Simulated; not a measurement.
# AlBO3 (R-3c): the host for defect calculations, part 2 of 2

Aim: the runs on the perfect crystal AlBO3 (R-3c) that a defect calculation needs first.

Plane-wave PAW DFT, PBEsol; relaxation of the host's cell and atoms (the session's first sound run).

So far. Step 3 (Dielectric tensors of the host): The principal values of the electronic dielectric tensor are 3.06, 3.35 and 3.35. The principal values of the static dielectric tensor are 8.51, 8.63 and 8.63.

## Step 4: Defect free supercell relaxed in its symmetry

This cell, the one that will hold the defects, is built from the relaxed host. Its coarser k-points can move the atoms a little, so it is relaxed from the symmetric sites, as the reference for the test of stability.

This step: plane-wave PAW DFT, PBEsol; relaxation of the defect-free supercell in its symmetry.

System of this step: AlBO3 (R-3c). The cell holds 80 atoms: 16 Al, 16 B and 48 O. Cell: a = 10.516 Å, b = 10.516 Å, c = 10.516 Å, α = 50.4°, β = 50.4°, γ = 50.4°.

pristine.symmetric/input.yaml reads:

```yaml
crystal:
  lattice:
    - [4.4753042491, 2.5838181129, 9.1582650571]
    - [-4.4753042491, 2.5838181129, 9.1582650571]
    - [0.0, -5.1676362259, 9.1582650571]
  atoms:
    - { symbol: Al, position: [0.0, 0.0, 0.0] }
    - { symbol: Al, position: [0.25, 0.25, 0.25] }
    - { symbol: B, position: [0.125, 0.125, 0.125] }
    - { symbol: B, position: [0.375, 0.375, 0.375] }
    - { symbol: O, position: [0.125, 0.4706316314, 0.2793683686] }
    - { symbol: O, position: [0.4706316314, 0.2793683686, 0.125] }
    - { symbol: O, position: [0.2206316314, 0.375, 0.0293683686] }
    - { symbol: O, position: [0.375, 0.0293683686, 0.2206316314] }
    - { symbol: O, position: [0.0293683686, 0.2206316314, 0.375] }
    - { symbol: O, position: [0.2793683686, 0.125, 0.4706316314] }
    - { symbol: Al, position: [0.0, 0.0, 0.5] }
    - { symbol: Al, position: [0.25, 0.25, 0.75] }
    - { symbol: B, position: [0.125, 0.125, 0.625] }
    - { symbol: B, position: [0.375, 0.375, 0.875] }
    - { symbol: O, position: [0.125, 0.4706316314, 0.7793683686] }
    - { symbol: O, position: [0.4706316314, 0.2793683686, 0.625] }
    - { symbol: O, position: [0.2206316314, 0.375, 0.5293683686] }
    - { symbol: O, position: [0.375, 0.0293683686, 0.7206316314] }
    - { symbol: O, position: [0.0293683686, 0.2206316314, 0.875] }
    - { symbol: O, position: [0.2793683686, 0.125, 0.9706316314] }
    - { symbol: Al, position: [0.0, 0.5, 0.0] }
    - { symbol: Al, position: [0.25, 0.75, 0.25] }
    - { symbol: B, position: [0.125, 0.625, 0.125] }
    - { symbol: B, position: [0.375, 0.875, 0.375] }
    - { symbol: O, position: [0.125, 0.9706316314, 0.2793683686] }
    - { symbol: O, position: [0.4706316314, 0.7793683686, 0.125] }
    - { symbol: O, position: [0.2206316314, 0.875, 0.0293683686] }
    - { symbol: O, position: [0.375, 0.5293683686, 0.2206316314] }
    - { symbol: O, position: [0.0293683686, 0.7206316314, 0.375] }
    - { symbol: O, position: [0.2793683686, 0.625, 0.4706316314] }
    - { symbol: Al, position: [0.0, 0.5, 0.5] }
    - { symbol: Al, position: [0.25, 0.75, 0.75] }
    - { symbol: B, position: [0.125, 0.625, 0.625] }
    - { symbol: B, position: [0.375, 0.875, 0.875] }
    - { symbol: O, position: [0.125, 0.9706316314, 0.7793683686] }
    - { symbol: O, position: [0.4706316314, 0.7793683686, 0.625] }
    - { symbol: O, position: [0.2206316314, 0.875, 0.5293683686] }
    - { symbol: O, position: [0.375, 0.5293683686, 0.7206316314] }
    - { symbol: O, position: [0.0293683686, 0.7206316314, 0.875] }
    - { symbol: O, position: [0.2793683686, 0.625, 0.9706316314] }
    - { symbol: Al, position: [0.5, 0.0, 0.0] }
    - { symbol: Al, position: [0.75, 0.25, 0.25] }
    - { symbol: B, position: [0.625, 0.125, 0.125] }
    - { symbol: B, position: [0.875, 0.375, 0.375] }
    - { symbol: O, position: [0.625, 0.4706316314, 0.2793683686] }
    - { symbol: O, position: [0.9706316314, 0.2793683686, 0.125] }
    - { symbol: O, position: [0.7206316314, 0.375, 0.0293683686] }
    - { symbol: O, position: [0.875, 0.0293683686, 0.2206316314] }
    - { symbol: O, position: [0.5293683686, 0.2206316314, 0.375] }
    - { symbol: O, position: [0.7793683686, 0.125, 0.4706316314] }
    - { symbol: Al, position: [0.5, 0.0, 0.5] }
    - { symbol: Al, position: [0.75, 0.25, 0.75] }
    - { symbol: B, position: [0.625, 0.125, 0.625] }
    - { symbol: B, position: [0.875, 0.375, 0.875] }
    - { symbol: O, position: [0.625, 0.4706316314, 0.7793683686] }
    - { symbol: O, position: [0.9706316314, 0.2793683686, 0.625] }
    - { symbol: O, position: [0.7206316314, 0.375, 0.5293683686] }
    - { symbol: O, position: [0.875, 0.0293683686, 0.7206316314] }
    - { symbol: O, position: [0.5293683686, 0.2206316314, 0.875] }
    - { symbol: O, position: [0.7793683686, 0.125, 0.9706316314] }
    - { symbol: Al, position: [0.5, 0.5, 0.0] }
    - { symbol: Al, position: [0.75, 0.75, 0.25] }
    - { symbol: B, position: [0.625, 0.625, 0.125] }
    - { symbol: B, position: [0.875, 0.875, 0.375] }
    - { symbol: O, position: [0.625, 0.9706316314, 0.2793683686] }
    - { symbol: O, position: [0.9706316314, 0.7793683686, 0.125] }
    - { symbol: O, position: [0.7206316314, 0.875, 0.0293683686] }
    - { symbol: O, position: [0.875, 0.5293683686, 0.2206316314] }
    - { symbol: O, position: [0.5293683686, 0.7206316314, 0.375] }
    - { symbol: O, position: [0.7793683686, 0.625, 0.4706316314] }
    - { symbol: Al, position: [0.5, 0.5, 0.5] }
    - { symbol: Al, position: [0.75, 0.75, 0.75] }
    - { symbol: B, position: [0.625, 0.625, 0.625] }
    - { symbol: B, position: [0.875, 0.875, 0.875] }
    - { symbol: O, position: [0.625, 0.9706316314, 0.7793683686] }
    - { symbol: O, position: [0.9706316314, 0.7793683686, 0.625] }
    - { symbol: O, position: [0.7206316314, 0.875, 0.5293683686] }
    - { symbol: O, position: [0.875, 0.5293683686, 0.7206316314] }
    - { symbol: O, position: [0.5293683686, 0.7206316314, 0.875] }
    - { symbol: O, position: [0.7793683686, 0.625, 0.9706316314] }
basis:
  ecutwfc: 420
  xc_grid: 2
hamiltonian:
  xc: pbesol
kpoints:
  mp_grid: { grid: [1, 1, 1] }
scf:
  occupations: { method: fermi_dirac, width: 0.01 }
  max_iter: 100
  lower_state_search: "off"
output:
  forces: true
relax:
  f_tol: 0.015
  max_steps: 60
  escape_saddle: false
checkpoint:
  write: "../pristine.symmetric.run"
  compress: false
  write_wavefunctions: false
  write_every: 100000
```

On the command line:

```bash
$ dft run input.yaml --threads 32 --pin off --max-ram 84787MiB --backend cuda --events-out ev --progress --plain --runs-dir out --max-vram 78GiB
```

Numbers of over 12 decimals in the logs are rounded to 6 here.

Log:

```text
[...]
device memory: the entry about to start is reckoned to put 2.9 GiB on a device that reports 182.5 GiB free (of which the cap on the GPU budget leaves the run 78.0 GiB)
GPU FFT provider: cuFFT
GPU libraries: cuBLAS 13.8.1, cuFFT 12.4.0, cuSOLVER 12.3.2
GPU matrix products: emulated (plane waves: as basis.precision tells), large ones in fixed point in workspaces of 1.00 GiB
Crystal: 80 atoms, lattice volume = 635.403 Å³
Basis set: ecut = 420 eV, 12439 PW (Γ), exchange–correlation on 144×144×144 points (8 copies of the dense FFT grid, shifted against one another)
Bands: 272, of which v1, the nominal top of the filled ones, is band 192 counted from 1 (191 counted from 0)
Symmetry: 96 space group operations
[...]
k-points: 1
[...]
GPU buffer pool allocated for 373248 grid points (all kernels)
GPU transforms: local potential and band sums: pruned to the plane-wave sphere, on 72×72×72
[...]
SCF iter   1: F=—  HF=-37855.672728 eV  |Δ(HF+E_count)|=         —  Δρ=1.40e-2  dr2=9.01e-1  Hψ=1162
[...]
SCF iter   6: F=-37855.393597 eV  HF=-37855.393597 eV  |Δ(HF+E_count)|=   8.09e-7  Δρ=2.14e-6  dr2=2.90e-8  Hψ=601
SCF 1 converged in 6 iterations: F = -37855.393597 eV  dr2 = 2.90e-8
[...]
relax step   1: F+E_penalty+E_count = -37855.39359652 eV  Δ(F+E_penalty+E_count) = +0.000e0 eV  max|allowed force component| = 2.932e-2 eV/Å  Δτ_max = 0.0000 Å  (6 SCF iters, dr2 threshold 5.63e-6 eV, accepted)
[...]
SCF iter   3: F=-37855.393937 eV  HF=-37855.393937 eV  |Δ(HF+E_count)|=   5.46e-6  Δρ=5.03e-6  dr2=6.41e-8  Hψ=998
SCF 2 converged in 3 iterations: F = -37855.393937 eV  dr2 = 6.41e-8
relax step   2: F+E_penalty+E_count = -37855.39393740 eV  Δ(F+E_penalty+E_count) = -3.409e-4 eV  max|allowed force component| = 1.264e-2 eV/Å  Δτ_max = 0.0003 Å  (3 SCF iters, accepted)
SCF converged after 3 iterations
Free energy (F): -37855.393937 eV
[...]
Internal energy: -37855.393937 eV  (E = F + TS)
E sigma→0 (E₀):  -37855.393937 eV
Fermi energy:    10.223051 eV
[...]
--- Forces (eV/Å), atoms counted from 1 ---
  atom   1  Al    -0.00000000    -0.00000000    -0.00000000
  atom   2  Al    -0.00000000    -0.00000000    -0.00000000
  atom   3  B      0.00000000    -0.00000000     0.00000000
  atom   4  B     -0.00000000    -0.00000000    -0.00000000
  atom   5  O      0.00631872    -0.01094434    -0.00000000
  atom   6  O     -0.01263743    -0.00000000    -0.00000000
  [... 74 more lines of this table ...]
  max |Σ_I F_I| component: 4.34e-17 eV/Å
--- Relaxed structure (2 steps of the walk, 2 accepted, 0 SCFs on fresh bases) ---
  F+E_penalty+E_count = -37855.39393740 eV   max|allowed force component| = 1.264e-2 eV/Å
  atoms:
    - { symbol: Al, position: [0, 0, 0] }
    - { symbol: Al, position: [0.250000, 0.250000, 0.250000] }
    - { symbol: B, position: [0.125000, 0.125000, 0.125000] }
    - { symbol: B, position: [0.375000, 0.375000, 0.375000] }
    - { symbol: O, position: [0.125000, 0.470594, 0.279406] }
    - { symbol: O, position: [0.470594, 0.279406, 0.125] }
  [... 74 more lines of this table ...]
```

The job ended after 1.5 s (1 × NVIDIA GB200 with 32 threads of Arm Neoverse V2, shared host; peak memory 1 GiB).

Hardly anything moved in the relaxation; the energy changed by under 0.2 meV an atom.

## Step 5: Defect free supercell relaxed from displaced atoms

This step: plane-wave PAW DFT, PBEsol; relaxation of the defect-free supercell from random displacements, a test of the host's stability.

pristine.rattled/input.yaml, as its differences from pristine.symmetric/input.yaml of step 4:

```diff
@@ -101,6 +101,6 @@
   f_tol: 0.015
-  max_steps: 60
-  escape_saddle: false
+  max_steps: 120
+  random_displacement: { amplitude: 0.06, seed: 8371 }
 checkpoint:
-  write: "../pristine.symmetric.run"
+  write: "../pristine.rattled.run"
   compress: false
```

Log:

```text
[...]
GPU FFT provider: cuFFT
GPU libraries: cuBLAS 13.8.1, cuFFT 12.4.0, cuSOLVER 12.3.2
[...]
Crystal: 80 atoms, lattice volume = 635.403 Å³
Basis set: ecut = 420 eV, 12439 PW (Γ), exchange–correlation on 144×144×144 points (8 copies of the dense FFT grid, shifted against one another)
Bands: 272, of which v1, the nominal top of the filled ones, is band 192 counted from 1 (191 counted from 0)
Symmetry: 1 space group operations
k-points: 1
[...]
GPU buffer pool allocated for 373248 grid points (all kernels)
[...]
SCF iter   1: F=—  HF=-37852.140026 eV  |Δ(HF+E_count)|=         —  Δρ=1.40e-2  dr2=8.99e-1  Hψ=1197
[...]
SCF iter   6: F=-37851.859726 eV  HF=-37851.859726 eV  |Δ(HF+E_count)|=   6.41e-6  Δρ=1.64e-5  dr2=1.06e-6  Hψ=854
SCF 1 converged in 6 iterations: F = -37851.859726 eV  dr2 = 1.06e-6
[...]
relax step   1: F+E_penalty+E_count = -37851.85972618 eV  Δ(F+E_penalty+E_count) = +0.000e0 eV  max|allowed force component| = 4.697e0 eV/Å  Δτ_max = 0.0000 Å  (6 SCF iters, dr2 threshold 5.63e-6 eV, accepted)
[...]
relax step   2: F+E_penalty+E_count = -37854.28619281 eV  Δ(F+E_penalty+E_count) = -2.426e0 eV  max|allowed force component| = 2.349e0 eV/Å  Δτ_max = 0.0713 Å  (6 SCF iters, dr2 threshold 1.00e-4 eV, accepted)
relax step   3: F+E_penalty+E_count = -37855.39291210 eV  Δ(F+E_penalty+E_count) = -1.107e0 eV  max|allowed force component| = 3.957e-2 eV/Å  Δτ_max = 0.0692 Å  (5 SCF iters, dr2 threshold 1.00e-4 eV, accepted)
relax step   4: F+E_penalty+E_count = -37855.39292237 eV  Δ(F+E_penalty+E_count) = -1.027e-5 eV  max|allowed force component| = 4.004e-2 eV/Å  Δτ_max = 0.0000 Å  (4 SCF iters, accepted)
SCF iter   1: F=—  HF=-37855.392359 eV  |Δ(HF+E_count)|=         —  Δρ=4.03e-4  dr2=6.41e-4  Hψ=517
[...]
SCF iter   5: F=-37855.394015 eV  HF=-37855.394015 eV  |Δ(HF+E_count)|=   7.42e-8  Δρ=3.24e-6  dr2=5.39e-8  Hψ=795
SCF 5 converged in 5 iterations: F = -37855.394015 eV  dr2 = 5.39e-8
relax step   5: F+E_penalty+E_count = -37855.39401502 eV  Δ(F+E_penalty+E_count) = -1.093e-3 eV  max|allowed force component| = 6.447e-4 eV/Å  Δτ_max = 0.0042 Å  (5 SCF iters, accepted)
SCF converged after 5 iterations
Free energy (F): -37855.394015 eV
[...]
Internal energy: -37855.394015 eV  (E = F + TS)
E sigma→0 (E₀):  -37855.394015 eV
Fermi energy:    10.221785 eV
[...]
--- Forces (eV/Å), atoms counted from 1 ---
  atom   1  Al    -0.00022051    -0.00023022     0.00008664
  atom   2  Al     0.00023105    -0.00026113    -0.00022401
  atom   3  B     -0.00012013    -0.00021555    -0.00003275
  atom   4  B     -0.00005158    -0.00019740     0.00048403
  atom   5  O      0.00022896     0.00027232     0.00020214
  atom   6  O      0.00009754    -0.00001046    -0.00027557
  [... 74 more lines of this table ...]
  max |Σ_I F_I| component: 5.16e-5 eV/Å
--- Relaxed structure (5 steps of the walk, 5 accepted, 0 SCFs on fresh bases) ---
  F+E_penalty+E_count = -37855.39401502 eV   max|allowed force component| = 6.447e-4 eV/Å
  atoms:
    - { symbol: Al, position: [-0.000493, 0.000555, 9.233859995826502e-5] }
    - { symbol: Al, position: [0.249503, 0.250559, 0.250096] }
    - { symbol: B, position: [0.124507, 0.125555, 0.125095] }
    - { symbol: B, position: [0.374502, 0.375556, 0.375094] }
    - { symbol: O, position: [0.124498, 0.471119, 0.279537] }
    - { symbol: O, position: [0.470069, 0.279992, 0.125100] }
  [... 74 more lines of this table ...]
```

Elapsed: 3.5 s, on 1 × NVIDIA GB200 with 32 threads; peak memory 0.95 GiB; 14 s of CPU time.

The steps of the relaxation:

| step | energy less that of the first step (eV) | largest force component (eV/Å) |
| --- | --- | --- |
| 1 | 0.0000 | 4.6967 |
| 2 | -2.4265 | 2.3490 |
| 3 | -3.5332 | 0.0396 |
| 4 | -3.5332 | 0.0400 |
| 5 | -3.5343 | 0.0006 |

The relaxation ends 44 meV an atom lower than the displaced start, with a largest force component of 6.4e-4 eV/Å.

## Step 6: What came out

```
primitive cell vectors, lengths                                      : 5.258, 5.258, 5.258 Å
electronic dielectric constant                                       : principal values (3.06, 3.35, 3.35)
static dielectric constant                                           : principal values (8.51, 8.63, 8.63)
gap on the k-mesh of the response run (PBEsol)                       : 5.82 eV
supercell relaxed in its symmetry less the displaced and relaxed one : 0.000 eV
```

What this shows: Step 5: The energy fell by 3.534 eV from the randomly displaced start; the atoms end within 0.005 Å of the sites as typed, once the mean shift is taken out. The displaced cell ends within 0.01 eV of the symmetric one relaxed in its symmetry, so no lower structure shows in this supercell. The k-mesh can miss the band edges, so this gap is an upper bound at this level. All at zero temperature.

[Logs are printed without paths, hosts, clocks, repeated set-up lines and the standing remarks that a program may print on its own settings, such as how far it seeks lower states.]

[Hosts, paths, dates, database ids (printed as entryN), source tags and the programs' standing remarks are cut or masked in the printed files.]

[Runs of the host that timed out are not shown.]

[For some hosts the program warned that the k-mesh of the response run may be too coarse for force constants and the static dielectric constant; such warnings are not always shown.]
